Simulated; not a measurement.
# A convergence test on SnS2 (P6_3mc): k mesh of the density

How far can the k mesh of the density be lowered for the gap of SnS2 (P6_3mc)?

Calculated with an electronic-structure code; DFT, LDA, plane waves, PAW.

**1. The starting structure**

The structure is hexagonal, space group P6_3mc (No. 186). Conventional cell: a = 3.633 Å, b = 3.633 Å, c = 11.430 Å, α = 90.00°, β = 90.00°, γ = 120.00°. Nearest to Sn lie 6 S at 2.56 Å. Nearest to S lie 3 Sn at 2.56 Å. Nearest to S lie 3 Sn at 2.56 Å. Farther neighbours and most contacts between anions are not listed.

The structure was relaxed with LDA. This is not the form that SnS2 usually takes at ambient conditions. The runs that relaxed it are not among those shown. The default PAW set here is soft_2. Its files were made with PBE.

**2. k mesh of the density: 3×3×1**

Contents of input.yaml:

```yaml
crystal:
  lattice:
    - [3.6329522606, 0.0, 0.0]
    - [-1.8164761303, 3.1462289484, 0.0]
    - [0.0, 0.0, 11.4301426265]
  atoms:
    - { symbol: Sn, position: [0.3333333333, 0.6666666667, 0.6251043813] }
    - { symbol: Sn, position: [0.6666666667, 0.3333333333, 0.1251043813] }
    - { symbol: S, position: [0.6666666667, 0.3333333333, 0.7532372228] }
    - { symbol: S, position: [0.3333333333, 0.6666666667, 0.2532372228] }
    - { symbol: S, position: [0.0, 0.0, -0.0033396041] }
    - { symbol: S, position: [0.0, 0.0, 0.4966603959] }
kpoints:
  mp_grid: { grid: [3, 3, 1] }
  band_path:
    path:
      - [0.0, 0.0, 0.0]
      - [0.5, 0.0, 0.0]
      - [0.33333333, 0.33333333, 0.0]
      - [0.0, 0.0, 0.5]
      - [0.5, 0.0, 0.5]
      - [0.33333333, 0.33333333, 0.5]
      - [0.033333333, 0.033333333, 0.0]
    npoints: 1
hamiltonian:
  xc: lda
scf:
  occupations: { method: fixed }
  n_extra_bands: 6
output:
  eigenvalues: true
  write_density: true
  write_potential: true
  elf: true
  volumetric_format: npy
```

On the command line:

```
$ dft run input.yaml --threads 3 --pin off --max-ram 92160MiB --backend cuda --events-out ev --progress --plain --runs-dir out --devices 1 --max-vram 13GiB
```

Numbers of over 12 decimals in the logs are rounded to 6 here.

The log of the run:

```text
scf.n_extra_bands = 6 over 26 filled bands (N_el = 52.0): the run solves 32 bands
GPUs: using 1 of 1 available (devices: 1).
Engine: dft, x86_64-unknown-linux-gnu
Pseudopotentials: kind: paw
Pseudopotential: Sn, paw, valence charge 14, recommended cutoff 420 eV (normal), Sn.paw
Pseudopotential: S, paw, valence charge 6, recommended cutoff 420 eV (normal), S.paw
Functional definition: SPW92
  exchange = slater_x
  correlation = pw_c
device memory: the entry about to start is reckoned to put 2.6 GiB on a device that reports 54.4 GiB free (of which the cap on the GPU budget leaves the run 13.0 GiB)
GPU FFT provider: cuFFT
GPU libraries: cuBLAS 13.8.2, cuFFT 12.4.0, cuSOLVER 12.3.4
Crystal: 6 atoms, lattice volume = 130.648 Å³
Basis set: ecut = 420 eV, 2499 PW (Γ)
Bands: 32, of which v1, the nominal top of the filled ones, is band 26 counted from 1 (25 counted from 0)
Symmetry: 12 space group operations
Space group: P63mc (ITA 186), of the structure as read, at distance tolerance 5.1e-5 Å
k-points: 3 of 9
Non-local potential: Sn, projectors of the file, l = 0: 2, l = 1: 2, l = 2: 2, l = 3: 2
Non-local potential: S, projectors of the file, l = 0: 2, l = 1: 2, l = 2: 2
PAW form: soft (Blöchl's): semilocal exchange-correlation on the pseudo side does not see the compensation charge
PAW frozen core: Sn, regenerated for the run's functional, and the local potential with it (the file was generated under x = pbe(κ = 0.804, μ = 0.219515), c = pbe(β = 0.066725))
PAW frozen core: S, regenerated for the run's functional, and the local potential with it (the file was generated under x = pbe(κ = 0.804, μ = 0.219515), c = pbe(β = 0.066725))
PAW one-centre angular grid: Sn, 590 points (default); XC on 64 Gauss nodes
PAW one-centre angular grid: S, 110 points (default); XC on 64 Gauss nodes
Initial density: superposition of atomic densities (neutral atoms: chi_scale 0, normalization atom), corrected by the library's trained network
Initial wavefunctions: pseudopotential atomic-orbital guess
GPU buffer pool allocated for 50000 grid points (all kernels)
GPU transforms: local potential and band sums: pruned to the plane-wave sphere, on 25×25×80
Functional: x = slater, c = lda
SCF iter   1: F=—  HF=-15238.861823 eV  |F-HF|=—  |Δ(HF+E_count)|=         —  Δρ=6.50e-3  dr2=3.82e-2  ethr=1.77e-3  ⟨swp⟩=5.0  Hψ=377  notcnv=0  defer=11
preconditioner: auto → Resta (q_TF=auto, 2.340 Å⁻¹)  ε∞=3.3  [insulator: Δε(μ)=1.330 eV  Ē_g=15.315 eV  n_scr=38 (ndim 8)  ℏωp=23.4 eV  f_vac=0.017  ε∞_Penn≈3.3]
SCF iter   2: F=—  HF=-15238.850140 eV  |F-HF|=—  |Δ(HF+E_count)|=   1.17e-2  Δρ=2.92e-3  dr2=6.80e-3  ethr=7.34e-5  ⟨swp⟩=3.0  Hψ=201  notcnv=0  defer=12
SCF iter   3: F=—  HF=-15238.847779 eV  |F-HF|=—  |Δ(HF+E_count)|=   2.36e-3  Δρ=4.56e-4  dr2=2.52e-4  ethr=1.31e-5  ⟨swp⟩=2.0  Hψ=175  notcnv=0  defer=12
SCF iter   4: F=—  HF=-15238.847775 eV  |F-HF|=—  |Δ(HF+E_count)|=   4.42e-6  Δρ=1.37e-4  dr2=4.07e-5  ethr=4.85e-7  ⟨swp⟩=2.7  Hψ=155  notcnv=0  defer=12
SCF iter   5: F=—  HF=-15238.847806 eV  |F-HF|=—  |Δ(HF+E_count)|=   3.08e-5  Δρ=3.76e-5  dr2=2.24e-6  ethr=7.82e-8  ⟨swp⟩=2.3  Hψ=144  notcnv=0  defer=8
SCF iter   6: F=—  HF=-15238.847806 eV  |F-HF|=—  |Δ(HF+E_count)|=   1.40e-7  Δρ=1.39e-5  dr2=4.12e-7  ethr=4.31e-9  ⟨swp⟩=2.0  Hψ=137  notcnv=0  defer=8
SCF iter   7: F=-15238.847806 eV  HF=-15238.847806 eV  |F-HF|=3.53e-9  |Δ(HF+E_count)|=   1.03e-7  Δρ=3.34e-6  dr2=1.92e-8  ethr=1.92e-10  ⟨swp⟩=10.0  Hψ=361  notcnv=0
SCF 1 converged in 7 iterations: F = -15238.847806 eV  dr2 = 1.92e-8
[...]
device memory: the entry about to start is reckoned to put 1.6 GiB on a device that reports 52.4 GiB free (of which the cap on the GPU budget leaves the run 13.0 GiB)
NSCF: frozen V_eff on 7 k-points
SCF converged after 7 iterations
Free energy (F): -15238.847806 eV
Harris-Foulkes:  -15238.847806 eV  (|F-HF|=3.53e-9)
Internal energy: -15238.847806 eV  (E = F + TS)
E sigma→0 (E₀):  -15238.847806 eV
Fermi energy:    7.038693 eV
--- Per-component energies (eV) ---
  E_band       = -221.930112
  E_kinetic    = 809.533202
  E_local      = -3019.343624  (includes V_loc(G=0)·N_el)
  E_nonlocal   = 66.522641
  E_hartree    = 1609.429862
  E_xc         = -1140.398611
  E_vxc        = -545.852519  (∫ρ·V_xc dr)
  E_paw        = -10277.478989  (= ΣΔE_a)
  E_vpaw       = -751.651141  (= ΣTr[D̂ρ^β])
  E_aug_tail   = 0.000005  (compensation charges beyond the density's cutoff)
  E_ewald      = -3288.574879
  E_core_change = 1.462587  (= ΣΔE_core)
  E_smearing   = -0.000000  (= −TS)
  E_closure    = 0.000000  (closes the sum)
  Σ components = -15238.847806   (vs F -15238.847806, Δ=0.00e0)
--- Band table (eV) ---
  k-point 0: bands = [... 22 lower, 6.4899, 6.6887, 6.6887, 7.0387, 8.5972, 9.9619, 10.2288, 10.4348, ... 2 higher]
  k-point 1: bands = [... 22 lower, 5.6047, 6.2814, 6.6939, 6.7298, 8.3931, 8.8971, 11.2928, 11.7108, ... 2 higher]
  k-point 2: bands = [... 22 lower, 5.2703, 5.8201, 5.8201, 6.6511, 9.4404, 9.4404, 11.9897, 12.4667, ... 2 higher]
```

Elapsed: 4.4 s, on 1 × NVIDIA H100 80GB HBM3 (shared by 6 runs) with 3 threads of AMD EPYC 7R13 (Zen 3), shared host; peak memory 0.93 GiB.

Reading the cycles: dr2 is the Hartree energy of the density residual (eV), the measure of convergence; HF is the Harris–Foulkes estimate of the energy, which meets the free energy F at convergence.

This step gave:

| Item | Value |
| --- | --- |
| gap | 0.8055 eV |
| valence top at | k = (0.033, 0.033, 0.000) |
| conduction bottom at | M |
| least direct gap | 1.207 eV |

The gap is indirect, with the least direct gap 0.40 eV higher.

**3. k mesh of the density: 6×6×2**

input.yaml: that of step 2 with these lines changed.

```diff
@@ -13,3 +13,3 @@
 kpoints:
-  mp_grid: { grid: [3, 3, 1] }
+  mp_grid: { grid: [6, 6, 2] }
   band_path:
@@ -31,5 +31 @@
   eigenvalues: true
-  write_density: true
-  write_potential: true
-  elf: true
-  volumetric_format: npy
```

The log of the run:

```text
[...]
GPUs: using 1 of 1 available (devices: 1).
[...]
GPU FFT provider: cuFFT
GPU libraries: cuBLAS 13.8.2, cuFFT 12.4.0, cuSOLVER 12.3.4
Crystal: 6 atoms, lattice volume = 130.648 Å³
Basis set: ecut = 420 eV, 2499 PW (Γ)
Bands: 32, of which v1, the nominal top of the filled ones, is band 26 counted from 1 (25 counted from 0)
Symmetry: 12 space group operations
[...]
k-points: 14 of 72
[...]
--- Band table (eV; the first three rows and the last of 14) ---
  k-point 0: bands = [... 22 lower, 6.4243, 6.6213, 6.6213, 6.9785, 8.5697, 9.9365, 10.2209, 10.4249, ... 2 higher]
  k-point 1: bands = [... 22 lower, 6.5408, 6.5408, 6.5408, 6.5408, 9.4229, 9.4229, 10.3139, 10.3139, ... 2 higher]
  k-point 2: bands = [... 22 lower, 5.6658, 6.4506, 6.7610, 6.9382, 9.4693, 9.6820, 11.1318, 11.4145, ... 2 higher]
  k-point 13: bands = [... 22 lower, 5.9191, 5.9191, 5.9245, 5.9245, 9.1825, 9.1825, 12.7071, 12.7071, ... 2 higher]
[key lines of the parts left out:]
SCF converged after 7 iterations
Free energy (F): -15239.583580 eV
Fermi energy:    6.978467 eV
```

It took 4.6 s on 1 × NVIDIA H100 80GB HBM3 (shared by 6 runs) with 3 threads; peak memory 0.91 GiB.

Numbers from this step:

| Item | Value |
| --- | --- |
| gap | 0.8380 eV |
| valence top at | k = (0.033, 0.033, 0.000) |
| conduction bottom at | M |
| least direct gap | 1.247 eV |

The gap is 0.838 eV, +0.033 eV from the run before at this level.

**4. k mesh of the density: 12×12×2 (the default)**

input.yaml, the sections that differ from step 3:

```yaml
kpoints:
  mp_grid: { grid: [12, 12, 2] }
  band_path:
    path:
      - [[0.0, 0.0, 0.0], [0.5, 0.0, 0.0], [0.33333333, 0.33333333, 0.0], [0.0, 0.0, 0.0], [0.0, 0.0, 0.5], [0.5, 0.0, 0.5], [0.33333333, 0.33333333, 0.5], [0.0, 0.0, 0.5]]
      - [[0.5, 0.0, 0.5], [0.5, 0.0, 0.0]]
      - [[0.33333333, 0.33333333, 0.5], [0.33333333, 0.33333333, 0.0]]
    npoints: 10
scf:
  occupations: { method: fermi_dirac, width: 0.02 }
  n_extra_bands: 6
output:
  eigenvalues: true
  write_density: true
  write_potential: true
  elf: true
  volumetric_format: npy
# crystal, hamiltonian: as in step 3
```

The log of the run:

```text
[...]
GPUs: using 1 of 1 available (devices: 1).
[...]
GPU FFT provider: cuFFT
GPU libraries: cuBLAS 13.8.2, cuFFT 12.4.0, cuSOLVER 12.3.4
Crystal: 6 atoms, lattice volume = 130.648 Å³
Basis set: ecut = 420 eV, 2499 PW (Γ)
Bands: 32, of which v1, the nominal top of the filled ones, is band 26 counted from 1 (25 counted from 0)
Symmetry: 12 space group operations
[...]
k-points: 38 of 288
[...]
--- Band table (eV; the first three rows and the last of 38) ---
  k-point 0: bands = [... 22 lower, 6.4214, 6.6184, 6.6184, 6.9760, 8.5684, 9.9352, 10.2204, 10.4245, ... 2 higher]
  k-point 1: bands = [... 22 lower, 6.5379, 6.5379, 6.5379, 6.5379, 9.4215, 9.4215, 10.3134, 10.3134, ... 2 higher]
  k-point 2: bands = [... 22 lower, 6.2812, 6.4723, 6.7035, 6.9840, 9.0737, 9.9025, 10.6514, 10.8398, ... 2 higher]
  k-point 37: bands = [... 22 lower, 5.9168, 5.9168, 5.9223, 5.9223, 9.1808, 9.1808, 12.7057, 12.7057, ... 2 higher]
[key lines of the parts left out:]
SCF converged after 7 iterations
Free energy (F): -15239.598048 eV
Fermi energy:    7.416936 eV
```

It took 7.4 s on 1 × NVIDIA H100 80GB HBM3 (shared by 6 runs) with 3 threads; peak memory 0.94 GiB.

Numbers from this step:

- gap: 0.8393 eV
- valence top at: k = (0.033, 0.033, 0.000)
- conduction bottom at: M
- least direct gap: 1.248 eV

The gap is 0.839 eV, +0.001 eV from the run before at this level.

**5. k mesh of the density: 12×12×4**

input.yaml, the sections that differ from step 4:

```yaml
kpoints:
  mp_grid: { grid: [12, 12, 4] }
  band_path:
    path:
      - [0.0, 0.0, 0.0]
      - [0.5, 0.0, 0.0]
      - [0.33333333, 0.33333333, 0.0]
      - [0.0, 0.0, 0.5]
      - [0.5, 0.0, 0.5]
      - [0.33333333, 0.33333333, 0.5]
      - [0.033333333, 0.033333333, 0.0]
    npoints: 1
scf:
  occupations: { method: fixed }
  n_extra_bands: 6
output:
  eigenvalues: true
# crystal, hamiltonian: as in step 4
```

The log of the run:

```text
[...]
GPUs: using 1 of 1 available (devices: 1).
[...]
GPU FFT provider: cuFFT
GPU libraries: cuBLAS 13.8.2, cuFFT 12.4.0, cuSOLVER 12.3.4
Crystal: 6 atoms, lattice volume = 130.648 Å³
Basis set: ecut = 420 eV, 2499 PW (Γ)
Bands: 32, of which v1, the nominal top of the filled ones, is band 26 counted from 1 (25 counted from 0)
Symmetry: 12 space group operations
[...]
--- Band table (eV; the first three rows and the last of 57) ---
  k-point 0: bands = [... 22 lower, 6.4213, 6.6182, 6.6182, 6.9757, 8.5683, 9.9351, 10.2204, 10.4244, ... 2 higher]
  k-point 1: bands = [... 22 lower, 6.4631, 6.5590, 6.5964, 6.5964, 8.8972, 9.8013, 10.2464, 10.3889, ... 2 higher]
  k-point 2: bands = [... 22 lower, 6.5377, 6.5377, 6.5377, 6.5377, 9.4214, 9.4214, 10.3134, 10.3134, ... 2 higher]
  k-point 56: bands = [... 22 lower, 5.9164, 5.9164, 5.9222, 5.9222, 9.1807, 9.1807, 12.7056, 12.7056, ... 2 higher]
[key lines of the parts left out:]
SCF converged after 7 iterations
Free energy (F): -15239.599126 eV
Fermi energy:    6.983677 eV
```

Run time: 8.2 s. Hardware: 1 × NVIDIA H100 80GB HBM3 (shared by 6 runs) with 3 threads; peak memory 0.91 GiB.

This step gave:

```yaml
gap: 0.8395 eV
valence_top_at: k = (0.033, 0.033, 0.000)
conduction_bottom_at: M
least_direct_gap: 1.249 eV
```

The gap is 0.840 eV, as in the run before at this level.

**6. The series**

Differences are against the last row; a negative gap means that bands overlap, and a run with a band path holds that path's time. Times are wall times on 1 × NVIDIA H100 80GB HBM3 (shared by 6 runs) with 3 threads of AMD EPYC 7R13 (Zen 3), shared host, good to a factor of about two.

| k mesh of the density | gap (eV) | direct gap (eV) | gap error (eV) | energy error (meV/atom) | irreducible k | time |
| --- | --- | --- | --- | --- | --- | --- |
| 3×3×1 | 0.805 | 1.207 | −0.034 | +125.2 | 3 | 4.4 s |
| 6×6×2 | 0.838 | 1.247 | −0.002 | +2.6 | 14 | 4.6 s |
| 12×12×2 | 0.839 | 1.248 | −0.0002 | +0.2 | 38 | 7.4 s |
| 12×12×4 | 0.840 | 1.249 | +0.000 | +0.0 | 57 | 8.2 s |

**7. Results**

| Item | Value |
| --- | --- |
| 3×3×1 | 0.805 eV |
| 6×6×2 | 0.838 eV |
| 12×12×2 | 0.839 eV |
| 12×12×4 | 0.840 eV |

What this shows: The gap holds to 0.02 eV from 6×6×2 on. At 3×3×1 the gap is off by −0.034 eV and the energy by +125 meV/atom. The gap is read over the mesh and added points near the edges, so meshes differ mainly through the density and, for a hybrid, the exchange operator.

[Paths, hosts, dates, memory and timing lines, banners, echoed tables and standing remarks are left out of the program output.]

[Logs are printed without paths, hosts, clocks, repeated set-up lines and the standing remarks that a program may print on its own settings, such as how far it seeks lower states.]

[Runs of the session that timed out or met a known fault of the program may be left out.]

[Cells called generated may have been cut or substituted from an entry of the Crystallography Open Database or the Materials Project.]

[Hosts, paths, dates, database ids (printed as entryN), source tags and the programs' standing remarks are cut or masked in the printed files.]
